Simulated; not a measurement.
## Collinear magnetic orders of CrTe4Au

A self-consistent run ends on one state, which hangs on the start. Several orders of CrTe4Au are therefore started and their energies compared.

Method: LDA with U = 2.1 eV on Cr d; plane-wave spin-polarised DFT, collinear, default PAW files, self-consistent single point.

This is a report of a sequence of runs, with most program output left out.

In doubt: couplings from runs with rigid moments are approximate, which bears on exchange couplings and what follows from them.

## Step 1: Set-up

Symmetry: P2/m, No. 10, monoclinic system. The conventional cell has a = 5.608 Å, b = 4.042 Å, c = 7.573 Å, α = 90.00°, β = 91.10°, γ = 90.00°. Nearest to Cr lie 6 Te at 2.75 to 2.77 Å. Te has 2 Au at 2.69 Å and 1 Cr at 2.75 Å nearest. Nearest to Te lie 2 Cr at 2.77 Å and 1 Te at 2.85 Å and 1 Au at 3.32 Å. Nearest to Au lie 6 Te at 2.69 to 3.32 Å. Farther neighbours and most contacts between anions are not listed.

## Step 2: Start 1: ferro +

A self-consistent run from these starting moments shows which magnetic state they lead to.

All moments start parallel, the simplest order.

File input.yaml:

```yaml
crystal:
  lattice:
    - [5.6078991734, 0.0, 0.0]
    - [0.0, 4.04164281, 0.0]
    - [-0.1448778543, 0.0, 7.5716833563]
  atoms:
    - { symbol: Cr, position: [0.0, 0.5, 0.5], spin: 3.0 }
    - { symbol: Te, position: [0.78514469, 0.5, 0.16999537] }
    - { symbol: Te, position: [0.70268527, 0.0, 0.61605974] }
    - { symbol: Te, position: [0.21485531, 0.5, 0.83000463] }
    - { symbol: Te, position: [0.29731473, 0.0, 0.38394026] }
    - { symbol: Au, position: [0.0, 0.0, 0.0] }
magnetization:
  spin_polarized: true
kpoints:
  mp_grid: { grid: [6, 8, 4] }
hamiltonian:
  xc: lda
  hubbard:
    sites: [{ species: Cr, l: d, u_eff: 2.1 }]
    projectors: ortho-atomic
scf:
  occupations: { method: fermi_dirac, width: 0.05 }
checkpoint:
  write: ground.run
  compress: false
  write_wavefunctions: false
  write_every: 100000
```

Launch:

```
$ dft run input.yaml --threads 4 --pin off --max-ram 8192MiB --backend cpu --events-out ev --progress --plain --runs-dir out
```

It took 52 s on 4 threads of Arm Neoverse V1, shared host; peak memory 1.4 GiB.

Site moment by atom:

| atom | site moment (μB) |
| --- | --- |
| Cr1 | 3.25 |
| Te2 | -0.05 |
| Te3 | -0.11 |
| Te4 | -0.05 |
| Te5 | -0.11 |
| Au6 | 0.01 |

The run ends ferromagnetic, with moments up to 3.25 μB.

## Step 3: Order 2, typed as antiferro q=(1/2,1/2,0) +−

Wavevectors q are in fractions of the reciprocal vectors of the first cell as typed.

Opposed moments come next.

The shells start from the occupation matrices of the lowest run so far, in the hope that the orders share one orbital state.

This order needs a doubled cell of 12 atoms.

File input.yaml:

```yaml
crystal:
  lattice:
    - [11.2157983468, 0.0, 0.0]
    - [5.6078991734, 4.04164281, 0.0]
    - [-0.1448778543, 0.0, 7.5716833563]
  atoms:
    - { symbol: Cr, position: [0.75, 0.5, 0.5], spin: 3.0 }
    - { symbol: Cr, position: [0.25, 0.5, 0.5], spin: -3.0 }
    - { symbol: Te, position: [0.142572345, 0.5, 0.16999537] }
    - { symbol: Te, position: [0.642572345, 0.5, 0.16999537] }
    - { symbol: Te, position: [0.351342635, 0.0, 0.61605974] }
    - { symbol: Te, position: [0.851342635, 0.0, 0.61605974] }
    - { symbol: Te, position: [0.857427655, 0.5, 0.83000463] }
    - { symbol: Te, position: [0.357427655, 0.5, 0.83000463] }
    - { symbol: Te, position: [0.148657365, 0.0, 0.38394026] }
    - { symbol: Te, position: [0.648657365, 0.0, 0.38394026] }
    - { symbol: Au, position: [0.0, 0.0, 0.0] }
    - { symbol: Au, position: [0.5, 0.0, 0.0] }
magnetization:
  spin_polarized: true
kpoints:
  mp_grid: { grid: [4, 8, 4] }
hamiltonian:
  xc: lda
  hubbard:
    occupation_matrices:
      a0_more:
        matrix:
          - [0.793, 0.1558, 0.0, -0.0225, 0.0]
          - [0.1558, 0.8482, 0.0, 0.0269, 0.0]
          - [0.0, 0.0, 0.929, 0.0, -0.1073]
          - [-0.0225, 0.0269, 0.0, 0.9749, 0.0]
          - [0.0, 0.0, -0.1073, 0.0, 0.7063]
      a0_less:
        matrix:
          - [0.1788, -0.0999, 0.0, 0.0242, 0.0]
          - [-0.0999, 0.1318, 0.0, -0.0069, 0.0]
          - [0.0, 0.0, 0.0745, 0.0, 0.0743]
          - [0.0242, -0.0069, 0.0, 0.0556, 0.0]
          - [0.0, 0.0, 0.0743, 0.0, 0.2298]
    sites:
      - { site: 0, l: d, u_eff: 2.1, starting_ns: [{ spin: up, occupation_matrix: a0_more }, { spin: down, occupation_matrix: a0_less }] }
      - { site: 1, l: d, u_eff: 2.1, starting_ns: [{ spin: up, occupation_matrix: a0_less }, { spin: down, occupation_matrix: a0_more }] }
    projectors: ortho-atomic
scf:
  occupations: { method: fermi_dirac, width: 0.05 }
  lower_state_search: "off"
checkpoint:
  write: ground.run
  compress: false
  write_wavefunctions: false
  write_every: 100000
```

Run time: 1.9 min. Hardware: 4 threads; peak memory 3.3 GiB.

Site moment by atom:

| atom | site moment (μB) |
| --- | --- |
| Cr1 | 3.23 |
| Cr2 | -3.23 |
| Te3 | 0.06 |
| Te4 | -0.06 |
| Te5 | 0.00 |
| Te6 | 0.00 |
| Te7 | -0.06 |
| Te8 | 0.06 |
| Te9 | 0.00 |
| Te10 | 0.00 |
| Au11 | 0.00 |
| Au12 | 0.00 |

The run ends antiferromagnetic, with moments up to 3.23 μB, 3.49 meV an atom above the first run in free energy.

## Step 4: Start 3: antiferro q=(1/2,0,0) +−

The density is converged from the given moments; the state reached depends on that start.

The shells start from the occupation matrices of the lowest run so far, in the hope that the orders share one orbital state.

The cell is doubled to 12 atoms to hold this order.

This run holds the same structure in another cell (b 6.913 → 4.042 Å, α 90.9 → 90.0°, γ 35.8 → 90.0°).

input.yaml, the sections that differ from step 3:

```yaml
crystal:
  lattice:
    - [11.2157983468, 0.0, 0.0]
    - [0.0, 4.04164281, 0.0]
    - [-0.1448778543, 0.0, 7.5716833563]
  atoms:
    - { symbol: Cr, position: [0.0, 0.5, 0.5], spin: 3.0 }
    - { symbol: Cr, position: [0.5, 0.5, 0.5], spin: -3.0 }
    - { symbol: Te, position: [0.392572345, 0.5, 0.16999537] }
    - { symbol: Te, position: [0.892572345, 0.5, 0.16999537] }
    - { symbol: Te, position: [0.351342635, 0.0, 0.61605974] }
    - { symbol: Te, position: [0.851342635, 0.0, 0.61605974] }
    - { symbol: Te, position: [0.107427655, 0.5, 0.83000463] }
    - { symbol: Te, position: [0.607427655, 0.5, 0.83000463] }
    - { symbol: Te, position: [0.148657365, 0.0, 0.38394026] }
    - { symbol: Te, position: [0.648657365, 0.0, 0.38394026] }
    - { symbol: Au, position: [0.0, 0.0, 0.0] }
    - { symbol: Au, position: [0.5, 0.0, 0.0] }
kpoints:
  mp_grid: { grid: [3, 8, 4] }
# magnetization, hamiltonian, scf, checkpoint: as in step 3
```

Elapsed: 85 s, on 4 threads; peak memory 2.7 GiB.

Site moment by atom:

| atom | site moment (μB) |
| --- | --- |
| Cr1 | 3.30 |
| Cr2 | -3.30 |
| Te3 | 0.05 |
| Te4 | -0.05 |
| Te5 | 0.12 |
| Te6 | -0.12 |
| Te7 | -0.05 |
| Te8 | 0.05 |
| Te9 | -0.12 |
| Te10 | 0.12 |
| Au11 | 0.00 |
| Au12 | 0.00 |

The run ends antiferromagnetic, with moments up to 3.30 μB, 7.04 meV an atom below the first run in free energy.

## Step 5: Run 4 (antiferro q=(0,1/2,0) +−)

To compare like with like, the orbital state of the lowest run so far is carried over.

The cell is doubled to 12 atoms to hold this order.

This run holds the same structure in another cell (a 11.216 → 5.608 Å, b 4.042 → 8.083 Å).

File input.yaml:

```yaml
crystal:
  lattice:
    - [5.6078991734, 0.0, 0.0]
    - [0.0, 8.08328562, 0.0]
    - [-0.1448778543, 0.0, 7.5716833563]
  atoms:
    - { symbol: Cr, position: [0.0, 0.25, 0.5], spin: 3.0 }
    - { symbol: Cr, position: [0.0, 0.75, 0.5], spin: -3.0 }
    - { symbol: Te, position: [0.78514469, 0.25, 0.16999537] }
    - { symbol: Te, position: [0.78514469, 0.75, 0.16999537] }
    - { symbol: Te, position: [0.70268527, 0.0, 0.61605974] }
    - { symbol: Te, position: [0.70268527, 0.5, 0.61605974] }
    - { symbol: Te, position: [0.21485531, 0.25, 0.83000463] }
    - { symbol: Te, position: [0.21485531, 0.75, 0.83000463] }
    - { symbol: Te, position: [0.29731473, 0.0, 0.38394026] }
    - { symbol: Te, position: [0.29731473, 0.5, 0.38394026] }
    - { symbol: Au, position: [0.0, 0.0, 0.0] }
    - { symbol: Au, position: [0.0, 0.5, 0.0] }
magnetization:
  spin_polarized: true
kpoints:
  mp_grid: { grid: [6, 4, 4] }
hamiltonian:
  xc: lda
  hubbard:
    occupation_matrices:
      a0_more:
        matrix:
          - [0.7962, 0.1506, 0.0, -0.021, 0.0]
          - [0.1506, 0.8533, 0.0, 0.0268, 0.0]
          - [0.0, 0.0, 0.9283, 0.0, -0.103]
          - [-0.021, 0.0268, 0.0, 0.9749, 0.0]
          - [0.0, 0.0, -0.103, 0.0, 0.7192]
      a0_less:
        matrix:
          - [0.1714, -0.0947, 0.0, 0.0235, 0.0]
          - [-0.0947, 0.1308, 0.0, -0.0086, 0.0]
          - [0.0, 0.0, 0.0733, 0.0, 0.0683]
          - [0.0235, -0.0086, 0.0, 0.0547, 0.0]
          - [0.0, 0.0, 0.0683, 0.0, 0.2193]
    sites:
      - { site: 0, l: d, u_eff: 2.1, starting_ns: [{ spin: up, occupation_matrix: a0_more }, { spin: down, occupation_matrix: a0_less }] }
      - { site: 1, l: d, u_eff: 2.1, starting_ns: [{ spin: up, occupation_matrix: a0_less }, { spin: down, occupation_matrix: a0_more }] }
    projectors: ortho-atomic
scf:
  occupations: { method: fermi_dirac, width: 0.05 }
  lower_state_search: "off"
checkpoint:
  write: ground.run
  compress: false
  write_wavefunctions: false
  write_every: 100000
```

The job ended after 53 s (4 threads; peak memory 2.9 GiB; 3.5 min of CPU time).

The run ends antiferromagnetic, with moments up to 3.25 μB, 1.16 meV an atom below the first run in free energy.

## Step 6: Run 5 (ferro +)

An open shell under U can end in several orbital states, so this order is run again from the occupation matrices of the lowest run so far.

File input.yaml:

```yaml
crystal:
  lattice:
    - [5.6078991734, 0.0, 0.0]
    - [0.0, 4.04164281, 0.0]
    - [-0.1448778543, 0.0, 7.5716833563]
  atoms:
    - { symbol: Cr, position: [0.0, 0.5, 0.5], spin: 3.0 }
    - { symbol: Te, position: [0.78514469, 0.5, 0.16999537] }
    - { symbol: Te, position: [0.70268527, 0.0, 0.61605974] }
    - { symbol: Te, position: [0.21485531, 0.5, 0.83000463] }
    - { symbol: Te, position: [0.29731473, 0.0, 0.38394026] }
    - { symbol: Au, position: [0.0, 0.0, 0.0] }
magnetization:
  spin_polarized: true
kpoints:
  mp_grid: { grid: [6, 8, 4] }
hamiltonian:
  xc: lda
  hubbard:
    occupation_matrices:
      a0_more:
        matrix:
          - [0.7962, 0.1506, 0.0, -0.021, 0.0]
          - [0.1506, 0.8533, 0.0, 0.0268, 0.0]
          - [0.0, 0.0, 0.9283, 0.0, -0.103]
          - [-0.021, 0.0268, 0.0, 0.9749, 0.0]
          - [0.0, 0.0, -0.103, 0.0, 0.7192]
      a0_less:
        matrix:
          - [0.1714, -0.0947, 0.0, 0.0235, 0.0]
          - [-0.0947, 0.1308, 0.0, -0.0086, 0.0]
          - [0.0, 0.0, 0.0733, 0.0, 0.0683]
          - [0.0235, -0.0086, 0.0, 0.0547, 0.0]
          - [0.0, 0.0, 0.0683, 0.0, 0.2193]
    sites:
      - { site: 0, l: d, u_eff: 2.1, starting_ns: [{ spin: up, occupation_matrix: a0_more }, { spin: down, occupation_matrix: a0_less }] }
    projectors: ortho-atomic
scf:
  occupations: { method: fermi_dirac, width: 0.05 }
  lower_state_search: "off"
checkpoint:
  write: ground.run
  compress: false
  write_wavefunctions: false
  write_every: 100000
```

Elapsed: 54 s, on 4 threads; peak memory 1.4 GiB.

The run ends ferromagnetic, with moments up to 3.25 μB.

It ends on the same state as the earlier run of this order.

## Step 7: Run 6 (antiferro q=(1/2,1/2,0) +−)

An open shell under U can end in several orbital states, so this order is run again from the occupation matrices of the lowest run so far.

File input.yaml:

```yaml
crystal:
  lattice:
    - [11.2157983468, 0.0, 0.0]
    - [5.6078991734, 4.04164281, 0.0]
    - [-0.1448778543, 0.0, 7.5716833563]
  atoms:
    - { symbol: Cr, position: [0.75, 0.5, 0.5], spin: 3.0 }
    - { symbol: Cr, position: [0.25, 0.5, 0.5], spin: -3.0 }
    - { symbol: Te, position: [0.142572345, 0.5, 0.16999537] }
    - { symbol: Te, position: [0.642572345, 0.5, 0.16999537] }
    - { symbol: Te, position: [0.351342635, 0.0, 0.61605974] }
    - { symbol: Te, position: [0.851342635, 0.0, 0.61605974] }
    - { symbol: Te, position: [0.857427655, 0.5, 0.83000463] }
    - { symbol: Te, position: [0.357427655, 0.5, 0.83000463] }
    - { symbol: Te, position: [0.148657365, 0.0, 0.38394026] }
    - { symbol: Te, position: [0.648657365, 0.0, 0.38394026] }
    - { symbol: Au, position: [0.0, 0.0, 0.0] }
    - { symbol: Au, position: [0.5, 0.0, 0.0] }
magnetization:
  spin_polarized: true
kpoints:
  mp_grid: { grid: [4, 8, 4] }
hamiltonian:
  xc: lda
  hubbard:
    occupation_matrices:
      a0_more:
        matrix:
          - [0.7962, 0.1506, 0.0, -0.021, 0.0]
          - [0.1506, 0.8533, 0.0, 0.0268, 0.0]
          - [0.0, 0.0, 0.9283, 0.0, -0.103]
          - [-0.021, 0.0268, 0.0, 0.9749, 0.0]
          - [0.0, 0.0, -0.103, 0.0, 0.7192]
      a0_less:
        matrix:
          - [0.1714, -0.0947, 0.0, 0.0235, 0.0]
          - [-0.0947, 0.1308, 0.0, -0.0086, 0.0]
          - [0.0, 0.0, 0.0733, 0.0, 0.0683]
          - [0.0235, -0.0086, 0.0, 0.0547, 0.0]
          - [0.0, 0.0, 0.0683, 0.0, 0.2193]
    sites:
      - { site: 0, l: d, u_eff: 2.1, starting_ns: [{ spin: up, occupation_matrix: a0_more }, { spin: down, occupation_matrix: a0_less }] }
      - { site: 1, l: d, u_eff: 2.1, starting_ns: [{ spin: up, occupation_matrix: a0_less }, { spin: down, occupation_matrix: a0_more }] }
    projectors: ortho-atomic
scf:
  occupations: { method: fermi_dirac, width: 0.05 }
  lower_state_search: "off"
checkpoint:
  write: ground.run
  compress: false
  write_wavefunctions: false
  write_every: 100000
```

Run time: 1.9 min. Hardware: 4 threads; peak memory 3.3 GiB; 7.7 min of CPU time.

The run ends antiferromagnetic, with moments up to 3.23 μB, 3.49 meV an atom above the first run in free energy.

It ends on the same state as the earlier run of this order.

## Step 8: The states side by side

Lowest of the starts tried; no proof of the ground state. Ranking, by row:

| typed order | final state | order kept | energy over the lowest (meV an atom) | energy (meV a magnetic atom) | largest moment (μB) | net moment (μB a cell) | atoms |
| --- | --- | --- | --- | --- | --- | --- | --- |
| antiferro q=(1/2,0,0) +- | antiferromagnetic | yes | 0 | 0 | 3.297 | 0 | 12 |
| antiferro q=(0,1/2,0) +- | antiferromagnetic | yes | 5.88 | 35.28 | 3.25 | 0 | 12 |
| ferro + | ferromagnetic | yes | 7.039 | 42.23 | 3.253 | 3.064 | 6 |
| antiferro q=(1/2,1/2,0) +- | antiferromagnetic | yes | 10.53 | 63.18 | 3.233 | 0 | 12 |

## Step 9: Do the couplings give these energies?

Couplings from a run on the lowest state (rigid moments), for some of the shells:

| pair | distance (Å) | mean J (meV) | range within the shell (meV) |
| --- | --- | --- | --- |
| Cr–Cr | 4.04 | 6.34 | 0 |
| Cr–Cr | 5.61 | -1.49 | 0 |
| Cr–Cr | 6.91 | -4.24 | 0 |
| Cr–Cr | 7.57 | 0.0789 | 0 |
| Cr–Cr | 8.08 | 0.365 | 0 |
| Cr–Cr | 8.58 | -0.867 | 0 |
| Cr–Cr | 9.34 | -0.947 | 0 |
| Cr–Cr | 9.51 | -0.174 | 0 |

With E = −Σ J e·e over ordered pairs, summed pair by pair out to 11.22 Å, the orders cost (meV a magnetic atom):

| typed order | self-consistent | from the couplings |
| --- | --- | --- |
| antiferro q=(1/2,0,0) +- | 0.0 | 0.0 |
| antiferro q=(0,1/2,0) +- | 35.3 | 27.1 |
| ferro + | 42.2 | 42.2 |
| antiferro q=(1/2,1/2,0) +- | 63.2 | 52.0 |

## Step 10: Results

```json
{"lowest state found": "antiferromagnetic (typed antiferro q=(1/2,0,0) +−)", "largest site moment in that state": "3.30 μB", "net moment a cell in that state": "0 μB", "next state": "antiferromagnetic, 35.3 meV a magnetic atom higher"}
```

In words: Of the runs that finished, the antiferromagnetic state from the start «antiferro q=(1/2,0,0) +−» lies lowest, with moments up to 3.30 μB, 35 meV a magnetic atom below the next, another antiferromagnetic state. The moments on Cr change by no more than 2 % between the orders, so they keep their size. A coupling run on the lowest state with moments reads a negative rotation (-5.8 meV a cell at q = (0.00, 0.00, -0.50) of its cell, a point of a coarse mesh), so another order, collinear or not, may lie lower; for orders in the ranking the self-consistent energies outweigh this reading. The couplings rank the orders as the self-consistent runs do; the largest miss is 11.1 meV, on an order at 63.2 meV.

What this leaves open: The k meshes of the cells are not all equivalent, which blurs small differences. Only free energies at a smearing of 0.05 eV are compared; with states at the Fermi level the differences shift at zero width. Only the starts of this study were tried; further patterns, canted and longer-period orders are not in the ranking. The cell is a computed entry of a database, at its computed volume; whether it is the phase that this substance takes at low temperature was not checked, so the results belong to this structure alone. The program's own search for lower states was off in the run that this rests on. This state has no gap, for one spin at least. Whether the real crystal is a metal was not checked: correlation or a distortion that this level or cell lacks can open a gap in such compounds, and a U can create order in a metal.

[Logs and program files are shortened in this print: banners, set-up blocks, solver, clock and traceback lines can be left out without a mark of their own.]

[Logs are printed without paths, hosts, clocks, repeated set-up lines and the standing remarks that a program may print on its own settings, such as how far it seeks lower states.]

[Hosts, paths, dates, database ids (printed as entryN), source tags and the programs' standing remarks are cut or masked in the printed files.]

[Where a cell is said to come from a database of computed structures, the database is the Materials Project.]
